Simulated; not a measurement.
# Charge state +2 of Mg_i (void) in Si3N4 (P6_3/m)

How does the lattice of Si3N4 (P6_3/m) respond to Mg_i (void) at charge +2, and which states lie at the filling edge? The model is a cell of 126 host atoms with 1 Mg put in.

Method: plane-wave PAW DFT, PBEsol; relaxation and single points of a defect supercell at fixed charge in a uniform background.

**1. Set-up**

The cell holds 127 atoms: 54 Si, 72 N and 1 Mg. Its edges and angles: a = 13.206 Å, b = 13.206 Å, c = 8.731 Å, α = 90.0°, β = 90.0°, γ = 120.0°. It derives from Si3N4 (space group P6_3/m). Nearest the centre at fractional (0.000, 1.000, 0.667): Mg127 at 0.00 Å, N117 at 2.52 Å, N121 at 2.52 Å, N112 at 2.52 Å, N76 at 2.52 Å, N69 at 2.52 Å, N84 at 2.52 Å, Si102 at 2.79 Å. The cell carries charge +2.

Screening for the image-charge correction: ε∞ = (4.29, 4.29, 4.37), ε0 = (8.29, 8.29, 8.25), from a response run on this crystal (DFPT, PBEsol) at that run's own cell.

The cell's shortest repeat is 8.7 Å.

**2. Geometry, PBEsol**

Each atom starts 0.05 Å or so off its site in a random direction: a symmetric start keeps its symmetry, and would miss off-centre moves and Jahn–Teller distortions. Forces are taken at one point at (¼, ¼, ¼). The cell holds 2 electrons fewer than the neutral one, with a uniform background that keeps it neutral on the whole.

qp2.relax/input.yaml

```yaml
crystal:
  lattice:
    - [11.43668588, 6.60297367, 0.0]
    - [-11.43668588, 6.60297367, 0.0]
    - [0.0, 0.0, 8.73076733]
  atoms:
    - { symbol: Si, position: [0.01950046, 0.80655545, 0.25] }
    - { symbol: Si, position: [0.3528338, 0.47322211, 0.25] }
    - { symbol: Si, position: [0.68616713, 0.13988878, 0.25] }
    - { symbol: Si, position: [0.21294502, 0.01950046, 0.08333333] }
    - { symbol: Si, position: [0.54627835, 0.68616713, 0.08333333] }
    - { symbol: Si, position: [0.87961168, 0.3528338, 0.08333333] }
    - { symbol: Si, position: [0.13988878, 0.45372165, 0.08333333] }
    - { symbol: Si, position: [0.47322211, 0.12038832, 0.08333333] }
    - { symbol: Si, position: [0.80655545, 0.78705498, 0.08333333] }
    - { symbol: Si, position: [0.19344455, 0.21294502, 0.25] }
    - { symbol: Si, position: [0.52677789, 0.87961168, 0.25] }
    - { symbol: Si, position: [0.86011122, 0.54627835, 0.25] }
    - { symbol: Si, position: [0.12038832, 0.6471662, 0.25] }
    - { symbol: Si, position: [0.45372165, 0.31383287, 0.25] }
    - { symbol: Si, position: [0.78705498, 0.98049954, 0.25] }
    - { symbol: Si, position: [0.31383287, 0.86011122, 0.08333333] }
    - { symbol: Si, position: [0.6471662, 0.52677789, 0.08333333] }
    - { symbol: Si, position: [0.98049954, 0.19344455, 0.08333333] }
    - { symbol: "N", position: [0.0, 0.66666667, 0.25] }
    - { symbol: "N", position: [0.33333333, 0.33333333, 0.25] }
    - { symbol: "N", position: [0.66666667, 0.0, 0.25] }
    - { symbol: "N", position: [0.0, 0.33333333, 0.08333333] }
    - { symbol: "N", position: [0.33333333, 0.0, 0.08333333] }
    - { symbol: "N", position: [0.66666667, 0.66666667, 0.08333333] }
    - { symbol: "N", position: [0.21345843, 0.45653274, 0.25] }
    - { symbol: "N", position: [0.54679176, 0.12319941, 0.25] }
    - { symbol: "N", position: [0.8801251, 0.78986608, 0.25] }
    - { symbol: "N", position: [0.09025902, 0.8801251, 0.08333333] }
    - { symbol: "N", position: [0.42359235, 0.54679176, 0.08333333] }
    - { symbol: "N", position: [0.75692569, 0.21345843, 0.08333333] }
    - { symbol: "N", position: [0.12319941, 0.57640765, 0.08333333] }
    - { symbol: "N", position: [0.45653274, 0.24307431, 0.08333333] }
    - { symbol: "N", position: [0.78986608, 0.90974098, 0.08333333] }
    - { symbol: "N", position: [0.21013392, 0.09025902, 0.25] }
    - { symbol: "N", position: [0.54346726, 0.75692569, 0.25] }
    - { symbol: "N", position: [0.87680059, 0.42359235, 0.25] }
    - { symbol: "N", position: [0.1198749, 0.21013392, 0.08333333] }
    - { symbol: "N", position: [0.45320824, 0.87680059, 0.08333333] }
    - { symbol: "N", position: [0.78654157, 0.54346726, 0.08333333] }
    - { symbol: "N", position: [0.24307431, 0.78654157, 0.25] }
    - { symbol: "N", position: [0.57640765, 0.45320824, 0.25] }
    - { symbol: "N", position: [0.90974098, 0.1198749, 0.25] }
    - { symbol: Si, position: [0.01950046, 0.80655545, 0.58333333] }
    - { symbol: Si, position: [0.3528338, 0.47322211, 0.58333333] }
    - { symbol: Si, position: [0.68616713, 0.13988878, 0.58333333] }
    - { symbol: Si, position: [0.21294502, 0.01950046, 0.41666667] }
    - { symbol: Si, position: [0.54627835, 0.68616713, 0.41666667] }
    - { symbol: Si, position: [0.87961168, 0.3528338, 0.41666667] }
    - { symbol: Si, position: [0.13988878, 0.45372165, 0.41666667] }
    - { symbol: Si, position: [0.47322211, 0.12038832, 0.41666667] }
    - { symbol: Si, position: [0.80655545, 0.78705498, 0.41666667] }
    - { symbol: Si, position: [0.19344455, 0.21294502, 0.58333333] }
    - { symbol: Si, position: [0.52677789, 0.87961168, 0.58333333] }
    - { symbol: Si, position: [0.86011122, 0.54627835, 0.58333333] }
    - { symbol: Si, position: [0.12038832, 0.6471662, 0.58333333] }
    - { symbol: Si, position: [0.45372165, 0.31383287, 0.58333333] }
    - { symbol: Si, position: [0.78705498, 0.98049954, 0.58333333] }
    - { symbol: Si, position: [0.31383287, 0.86011122, 0.41666667] }
    - { symbol: Si, position: [0.6471662, 0.52677789, 0.41666667] }
    - { symbol: Si, position: [0.98049954, 0.19344455, 0.41666667] }
    - { symbol: "N", position: [0.0, 0.66666667, 0.58333333] }
    - { symbol: "N", position: [0.33333333, 0.33333333, 0.58333333] }
    - { symbol: "N", position: [0.66666667, 0.0, 0.58333333] }
    - { symbol: "N", position: [0.0, 0.33333333, 0.41666667] }
    - { symbol: "N", position: [0.33333333, 0.0, 0.41666667] }
    - { symbol: "N", position: [0.66666667, 0.66666667, 0.41666667] }
    - { symbol: "N", position: [0.21345843, 0.45653274, 0.58333333] }
    - { symbol: "N", position: [0.54679176, 0.12319941, 0.58333333] }
    - { symbol: "N", position: [0.8801251, 0.78986608, 0.58333333] }
    - { symbol: "N", position: [0.09025902, 0.8801251, 0.41666667] }
    - { symbol: "N", position: [0.42359235, 0.54679176, 0.41666667] }
    - { symbol: "N", position: [0.75692569, 0.21345843, 0.41666667] }
    - { symbol: "N", position: [0.12319941, 0.57640765, 0.41666667] }
    - { symbol: "N", position: [0.45653274, 0.24307431, 0.41666667] }
    - { symbol: "N", position: [0.78986608, 0.90974098, 0.41666667] }
    - { symbol: "N", position: [0.21013392, 0.09025902, 0.58333333] }
    - { symbol: "N", position: [0.54346726, 0.75692569, 0.58333333] }
    - { symbol: "N", position: [0.87680059, 0.42359235, 0.58333333] }
    - { symbol: "N", position: [0.1198749, 0.21013392, 0.41666667] }
    - { symbol: "N", position: [0.45320824, 0.87680059, 0.41666667] }
    - { symbol: "N", position: [0.78654157, 0.54346726, 0.41666667] }
    - { symbol: "N", position: [0.24307431, 0.78654157, 0.58333333] }
    - { symbol: "N", position: [0.57640765, 0.45320824, 0.58333333] }
    - { symbol: "N", position: [0.90974098, 0.1198749, 0.58333333] }
    - { symbol: Si, position: [0.01950046, 0.80655545, 0.91666667] }
    - { symbol: Si, position: [0.3528338, 0.47322211, 0.91666667] }
    - { symbol: Si, position: [0.68616713, 0.13988878, 0.91666667] }
    - { symbol: Si, position: [0.21294502, 0.01950046, 0.75] }
    - { symbol: Si, position: [0.54627835, 0.68616713, 0.75] }
    - { symbol: Si, position: [0.87961168, 0.3528338, 0.75] }
    - { symbol: Si, position: [0.13988878, 0.45372165, 0.75] }
    - { symbol: Si, position: [0.47322211, 0.12038832, 0.75] }
    - { symbol: Si, position: [0.80655545, 0.78705498, 0.75] }
    - { symbol: Si, position: [0.19344455, 0.21294502, 0.91666667] }
    - { symbol: Si, position: [0.52677789, 0.87961168, 0.91666667] }
    - { symbol: Si, position: [0.86011122, 0.54627835, 0.91666667] }
    - { symbol: Si, position: [0.12038832, 0.6471662, 0.91666667] }
    - { symbol: Si, position: [0.45372165, 0.31383287, 0.91666667] }
    - { symbol: Si, position: [0.78705498, 0.98049954, 0.91666667] }
    - { symbol: Si, position: [0.31383287, 0.86011122, 0.75] }
    - { symbol: Si, position: [0.6471662, 0.52677789, 0.75] }
    - { symbol: Si, position: [0.98049954, 0.19344455, 0.75] }
    - { symbol: "N", position: [0.0, 0.66666667, 0.91666667] }
    - { symbol: "N", position: [0.33333333, 0.33333333, 0.91666667] }
    - { symbol: "N", position: [0.66666667, 0.0, 0.91666667] }
    - { symbol: "N", position: [0.0, 0.33333333, 0.75] }
    - { symbol: "N", position: [0.33333333, 0.0, 0.75] }
    - { symbol: "N", position: [0.66666667, 0.66666667, 0.75] }
    - { symbol: "N", position: [0.21345843, 0.45653274, 0.91666667] }
    - { symbol: "N", position: [0.54679176, 0.12319941, 0.91666667] }
    - { symbol: "N", position: [0.8801251, 0.78986608, 0.91666667] }
    - { symbol: "N", position: [0.09025902, 0.8801251, 0.75] }
    - { symbol: "N", position: [0.42359235, 0.54679176, 0.75] }
    - { symbol: "N", position: [0.75692569, 0.21345843, 0.75] }
    - { symbol: "N", position: [0.12319941, 0.57640765, 0.75] }
    - { symbol: "N", position: [0.45653274, 0.24307431, 0.75] }
    - { symbol: "N", position: [0.78986608, 0.90974098, 0.75] }
    - { symbol: "N", position: [0.21013392, 0.09025902, 0.91666667] }
    - { symbol: "N", position: [0.54346726, 0.75692569, 0.91666667] }
    - { symbol: "N", position: [0.87680059, 0.42359235, 0.91666667] }
    - { symbol: "N", position: [0.1198749, 0.21013392, 0.75] }
    - { symbol: "N", position: [0.45320824, 0.87680059, 0.75] }
    - { symbol: "N", position: [0.78654157, 0.54346726, 0.75] }
    - { symbol: "N", position: [0.24307431, 0.78654157, 0.91666667] }
    - { symbol: "N", position: [0.57640765, 0.45320824, 0.91666667] }
    - { symbol: "N", position: [0.90974098, 0.1198749, 0.91666667] }
    - { symbol: Mg, position: [0.0, 1.0, 0.666667] }
  host:
    repeats: [1, 1, 3]
    atoms:
      - { symbol: Si, position: [0.01950046, 0.80655545, 0.75] }
      - { symbol: Si, position: [0.3528338, 0.47322211, 0.75] }
      # ... 40 more atoms of the perfect host
total_charge: 2
basis:
  ecutwfc: 420
  xc_grid: 2
hamiltonian:
  xc: pbesol
  pseudopotentials: { kind: paw, paw: { folder: soft_1 }, xc_functional: pbe }
kpoints:
  mp_grid: { grid: [1, 1, 1], shift: [0.25, 0.25, 0.25] }
scf:
  occupations: { method: fixed }
  max_iter: 80
output:
  forces: true
  charged_corrections:
    epsilon: [4.29, 4.29, 4.37]
    static_epsilon: [8.29, 8.29, 8.25]
    defect_position: [0.0, 1.0, 0.666667]
relax:
  f_tol: 0.02
  max_steps: 80
  random_displacement: { amplitude: 0.05, seed: 657 }
checkpoint:
  write: "../qp2.relax.run"
  compress: false
  write_wavefunctions: true
  write_every: 100000
```

The run is started by

```bash
> dft run input.yaml --threads 4 --pin off --max-ram 15073MiB --backend cpu --events-out ev --progress --plain --runs-dir out
```

Numbers of over 12 decimals in the logs are rounded to 6 here.

What it wrote:

```text
[... repeated set-up lines and file paths are left out, and long positions are rounded to six places ...]
Engine: dft, aarch64-unknown-linux-gnu
Pseudopotentials: kind: paw
Pseudopotential: Si, paw, valence charge 4, recommended cutoff 420 eV (normal), soft_1/Si.paw
Pseudopotential: N, paw, valence charge 5, recommended cutoff 420 eV (normal), soft_1/N.paw
Pseudopotential: Mg, paw, valence charge 10, recommended cutoff 420 eV (normal), soft_1/Mg.paw
Functional definition: PBEsol
  exchange = pbesol_x
  correlation = pbesol_c
Crystal: 127 atoms, lattice volume = 1318.628 Å³
Basis set: ecut = 420 eV, 25805 PW (Γ), exchange–correlation on 180×180×120 points (8 copies of the dense FFT grid, shifted against one another)
Bands: 419, of which v1, the nominal top of the filled ones, is band 292 counted from 1 (291 counted from 0)
Symmetry: 1 space group operations
k-points: 1
Non-local potential: Si, projectors of the file, l = 0: 2, l = 1: 2, l = 2: 1
Non-local potential: N, projectors of the file, l = 0: 2, l = 1: 2, l = 2: 1
Non-local potential: Mg, projectors of the file, l = 0: 3, l = 1: 2, l = 2: 1
PAW form: soft (Blöchl's): semilocal exchange-correlation on the pseudo side does not see the compensation charge
PAW frozen core: Si, regenerated for the run's functional, and the local potential with it (the file was generated under x = pbe(κ = 0.804, μ = 0.219515), c = pbe(β = 0.066725))
PAW frozen core: N, regenerated for the run's functional, and the local potential with it (the file was generated under x = pbe(κ = 0.804, μ = 0.219515), c = pbe(β = 0.066725))
PAW frozen core: Mg, regenerated for the run's functional, and the local potential with it (the file was generated under x = pbe(κ = 0.804, μ = 0.219515), c = pbe(β = 0.066725))
PAW one-centre angular grid: Si, 110 points (default); XC on 64 Gauss nodes
PAW one-centre angular grid: N, 110 points (default); XC on 64 Gauss nodes
PAW one-centre angular grid: Mg, 110 points (default); XC on 64 Gauss nodes
Initial density: superposition of atomic densities (chi_scale 0.1, normalization cell, long waves kept (reshape's long-wave potential 0.48 eV rms))
Initial wavefunctions: pseudopotential atomic-orbital guess
Functional: x = pbesol(κ = 0.804, μ = 0.123457), c = pbesol(β = 0.046)
SCF iter   1: F=—  HF=-62988.534387 eV  |F-HF|=—  |Δ(HF+E_count)|=         —  Δρ=1.50e-1  dr2=3.13e2  ethr=3.10e-3  ⟨swp⟩=7.0  Hψ=1653  notcnv=0  defer=123
preconditioner: auto → Resta (q_TF=auto, 2.382 Å⁻¹)  ε∞=3.6  [insulator: Δε(μ)=2.949 eV  Ē_g=15.299 eV  n_scr=282 (ndim 8)  ℏωp=24.5 eV  f_vac=0.009  ε∞_Penn≈3.6]
SCF iter   2: F=—  HF=-62893.245953 eV  |F-HF|=—  |Δ(HF+E_count)|=    9.53e1  Δρ=4.90e-2  dr2=1.87e1  ethr=3.10e-3  ⟨swp⟩=4.0  Hψ=943  notcnv=0  defer=124
SCF iter   3: F=—  HF=-62889.643588 eV  |F-HF|=—  |Δ(HF+E_count)|=    3.60e0  Δρ=2.40e-2  dr2=4.33e0  ethr=3.10e-3  ⟨swp⟩=2.0  Hψ=298  notcnv=0  defer=125
SCF iter   4: F=—  HF=-62888.988568 eV  |F-HF|=—  |Δ(HF+E_count)|=   6.55e-1  Δρ=2.60e-3  dr2=9.92e-2  ethr=7.41e-4  ⟨swp⟩=4.0  Hψ=591  notcnv=0  defer=125
SCF iter   5: F=—  HF=-62889.014218 eV  |F-HF|=—  |Δ(HF+E_count)|=   2.57e-2  Δρ=1.52e-3  dr2=3.30e-2  ethr=1.70e-5  ⟨swp⟩=3.0  Hψ=718  notcnv=0  defer=125
SCF iter   6: F=—  HF=-62889.019037 eV  |F-HF|=—  |Δ(HF+E_count)|=   4.82e-3  Δρ=3.61e-4  dr2=2.79e-3  ethr=5.66e-6  ⟨swp⟩=2.0  Hψ=585  notcnv=0  defer=125
SCF iter   7: F=—  HF=-62889.021099 eV  |F-HF|=—  |Δ(HF+E_count)|=   2.06e-3  Δρ=1.43e-4  dr2=3.97e-4  ethr=4.78e-7  ⟨swp⟩=2.0  Hψ=590  notcnv=0  defer=125
SCF iter   8: F=—  HF=-62889.021603 eV  |F-HF|=—  |Δ(HF+E_count)|=   5.04e-4  Δρ=8.36e-5  dr2=1.01e-4  ethr=6.81e-8  ⟨swp⟩=2.0  Hψ=588  notcnv=0  defer=125
SCF iter   9: F=-62889.021659 eV  HF=-62889.021652 eV  |F-HF|=6.80e-6  |Δ(HF+E_count)|=   4.92e-5  Δρ=2.43e-5  dr2=8.81e-6  ethr=1.71e-9  ⟨swp⟩=3.0  Hψ=1488  notcnv=0
SCF 1 converged in 9 iterations: F = -62889.021659 eV  dr2 = 8.81e-6
  greatest PAW one-centre occupation: 1.000 electrons in one spin orbital (limit 2), on the Mg atom at site 126 (counted from 0), in its partial waves of l = 0
relax step   1: F+E_penalty+E_count = -62889.02165908 eV  Δ(F+E_penalty+E_count) = +0.000e0 eV  max|allowed force component| = 4.356e0 eV/Å  Δτ_max = 0.0000 Å  (9 SCF iters, dr2 threshold 1.00e-5 eV, accepted)
[... the SCF cycles and remarks between the steps are left out from here to the last step ...]
relax step   2: F+E_penalty+E_count = -62893.66275208 eV  Δ(F+E_penalty+E_count) = -4.641e0 eV  max|allowed force component| = 2.131e0 eV/Å  Δτ_max = 0.0860 Å  (6 SCF iters, dr2 threshold 1.00e-4 eV, accepted)
relax step   3: F+E_penalty+E_count = -62895.85487340 eV  Δ(F+E_penalty+E_count) = -2.192e0 eV  max|allowed force component| = 2.198e-1 eV/Å  Δτ_max = 0.0851 Å  (6 SCF iters, dr2 threshold 1.00e-4 eV, accepted)
relax step   4: F+E_penalty+E_count = -62895.88444468 eV  Δ(F+E_penalty+E_count) = -2.957e-2 eV  max|allowed force component| = 5.979e-2 eV/Å  Δτ_max = 0.0158 Å  (5 SCF iters, dr2 threshold 3.02e-6 eV, accepted)
SCF iter   1: F=—  HF=-62895.891482 eV  |F-HF|=—  |Δ(HF+E_count)|=         —  Δρ=7.41e-4  dr2=6.29e-3  ethr=1.45e-5  ⟨swp⟩=5.0  Hψ=924  notcnv=0  defer=125
SCF iter   2: F=—  HF=-62895.889696 eV  |F-HF|=—  |Δ(HF+E_count)|=   1.79e-3  Δρ=3.95e-4  dr2=1.73e-3  ethr=1.08e-6  ⟨swp⟩=2.0  Hψ=614  notcnv=0  defer=124
SCF iter   3: F=—  HF=-62895.889129 eV  |F-HF|=—  |Δ(HF+E_count)|=   5.67e-4  Δρ=9.17e-5  dr2=8.84e-5  ethr=2.96e-7  ⟨swp⟩=2.0  Hψ=541  notcnv=0  defer=123
SCF iter   4: F=—  HF=-62895.888283 eV  |F-HF|=—  |Δ(HF+E_count)|=   8.46e-4  Δρ=2.71e-5  dr2=6.30e-6  ethr=1.51e-8  ⟨swp⟩=2.0  Hψ=584  notcnv=0  defer=123
SCF iter   5: F=—  HF=-62895.888284 eV  |F-HF|=—  |Δ(HF+E_count)|=   1.19e-6  Δρ=5.83e-6  dr2=5.25e-7  ethr=1.08e-9  ⟨swp⟩=2.0  Hψ=555  notcnv=0  defer=123
SCF iter   6: F=-62895.888284 eV  HF=-62895.888284 eV  |F-HF|=8.64e-9  |Δ(HF+E_count)|=   1.62e-7  Δρ=2.63e-6  dr2=9.73e-8  ethr=1.71e-11  ⟨swp⟩=4.0  Hψ=1295  notcnv=0
SCF 5 converged in 6 iterations: F = -62895.888284 eV  dr2 = 9.73e-8
relax step   5: F+E_penalty+E_count = -62895.88828435 eV  Δ(F+E_penalty+E_count) = -3.840e-3 eV  max|allowed force component| = 5.035e-3 eV/Å  Δτ_max = 0.0097 Å  (6 SCF iters, accepted)
NSCF: frozen V_eff on 1 k-points
the band table was solved once a step of the walk had ended and its energy, with any forces and stress, was formed, with the checks that follow a solve (2102 applications of the Hamiltonian). They found nothing against the state; [...]
SCF converged after 6 iterations
Free energy (F): -62895.888284 eV
Harris-Foulkes:  -62895.888284 eV  (|F-HF|=8.64e-9)
Internal energy: -62895.888284 eV  (E = F + TS)
E sigma→0 (E₀):  -62895.888284 eV
Fermi energy:    8.052607 eV
--- Per-component energies (eV) ---
  E_band       = 226.389830
  E_kinetic    = 11993.939944
  E_local      = -19756.415739  (includes V_loc(G=0)·N_el)
  E_nonlocal   = 3861.177654
  E_hartree    = 6955.531782
  E_xc         = -7383.628929
  E_vxc        = -8144.413167  (∫ρ·V_xc dr)
  E_paw        = -36082.980906  (= ΣΔE_a)
  E_vpaw       = -1639.028600  (= ΣTr[D̂ρ^β])
  E_aug_tail   = 0.064461  (compensation charges beyond the density's cutoff)
  E_ewald      = -22487.362807
  E_core_change = 3.786255  (= ΣΔE_core)
  E_smearing   = -0.000000  (= −TS)
  E_closure    = 0.000000  (closes the sum)
  E_deformation_potential = 32.924371  (in the stress; not in F)
  Σ components = -62895.888284   (vs F -62895.888284, Δ=0.00e0)
--- Forces (eV/Å), atoms counted from 1 ---
  atom   1  Si    -0.00099492     0.00139527    -0.00074323
  atom   2  Si    -0.00196477     0.00117902     0.00065085
  [... 66 atoms left out ...]
  atom  69  N      0.00082211    -0.00101979     0.00180803
  [... 6 atoms left out ...]
  atom  76  N     -0.00017256     0.00039653     0.00112247
  [... 7 atoms left out ...]
  atom  84  N     -0.00300163    -0.00010745     0.00233549
  [... 3 atoms left out ...]
  atom  88  Si    -0.00203066    -0.00209446    -0.00266167
  [... 4 atoms left out ...]
  atom  93  Si    -0.00138576     0.00022129    -0.00070846
  [... 8 atoms left out ...]
  atom 102  Si     0.00263626    -0.00012384    -0.00260976
  [... 9 atoms left out ...]
  atom 112  N      0.00307911    -0.00041166    -0.00241994
  [... 4 atoms left out ...]
  atom 117  N      0.00057751    -0.00026138     0.00044949
  [... 3 atoms left out ...]
  atom 121  N     -0.00156168    -0.00147920    -0.00154313
  [... 5 atoms left out ...]
  atom 127  Mg    -0.00030385     0.00021205    -0.00000895
  max |Σ_I F_I| component: 1.29e-4 eV/Å
--- Charged-cell corrections in eV (Makov–Payne, q = +2.000 e, ε = [8.290, 8.290, 8.250]) ---
  F (periodic)     = -62895.888284  (uncorrected; the corrections below are reported, never added to it)
  E_corr1          = +0.873158  (monopole, q²α_M/2ε̄L, of the cell on which ε is isotropic)
  F Makov-Payne    = -62895.015126  (F + E_corr1; no measured alignment; for a localised charge, not one spread in a band: unchecked)
  no potential alignment in this run, which stands beside a crystal: run the host's input off dft write-host-input, and read the two finished runs by dft place-levels (neither reads a slab, a wire or a sheet, whose cell leaves a vacuum)
--- Band table (eV) ---
  k-point 0: bands = ["-67.2604", "-34.2501", "-34.1838", "-34.1837", [... 411 left out ...] "17.2821", "17.2994", "17.3230", "17.3455"]
--- Relaxed structure (5 steps of the walk, 5 accepted, 0 SCFs on fresh bases) ---
  F+E_penalty+E_count = -62895.88828435 eV   max|allowed force component| = 5.035e-3 eV/Å
  atoms:
    - { symbol: Si, position: [0.019873, 0.805907, 0.249021] }
    - { symbol: Si, position: [0.353015, 0.473797, 0.249879] }
    [... 66 atoms left out ...]
    - { symbol: N, position: [0.887261, 0.801760, 0.584709] }
    [... 6 atoms left out ...]
    - { symbol: N, position: [0.198527, 0.085276, 0.584720] }
    [... 7 atoms left out ...]
    - { symbol: N, position: [0.915018, 0.113001, 0.584728] }
    [... 3 atoms left out ...]
    - { symbol: Si, position: [0.218862, 0.021767, 0.752286] }
    [... 4 atoms left out ...]
    - { symbol: Si, position: [0.803399, 0.781411, 0.752262] }
    [... 8 atoms left out ...]
    - { symbol: Si, position: [0.978515, 0.196862, 0.752297] }
    [... 9 atoms left out ...]
    - { symbol: N, position: [0.085505, 0.887031, 0.748737] }
    [... 4 atoms left out ...]
    - { symbol: N, position: [0.801968, 0.914735, 0.748709] }
    [... 3 atoms left out ...]
    - { symbol: N, position: [0.113282, 0.198303, 0.748725] }
    [... 5 atoms left out ...]
    - { symbol: Mg, position: [0.000258, 1.000011, 0.666738] }
```

Elapsed: 2.7 min, on 4 threads of Arm Neoverse V1, shared host; peak memory 3.1 GiB; 10 min of CPU time.

(Part 1 of 2 ends here.)

[Logs are printed without paths, hosts, clocks, repeated set-up lines and the standing remarks that a program may print on its own settings, such as how far it seeks lower states.]

[Hosts, paths, dates, database ids (printed as entryN), source tags and the programs' standing remarks are cut or masked in the printed files.]

[A defect's name tells the site on which it was built; relaxed atoms can leave that site.]

[For some hosts the program warned that the k-mesh of the response run may be too coarse for force constants and the static dielectric constant; such warnings are not shown here.]
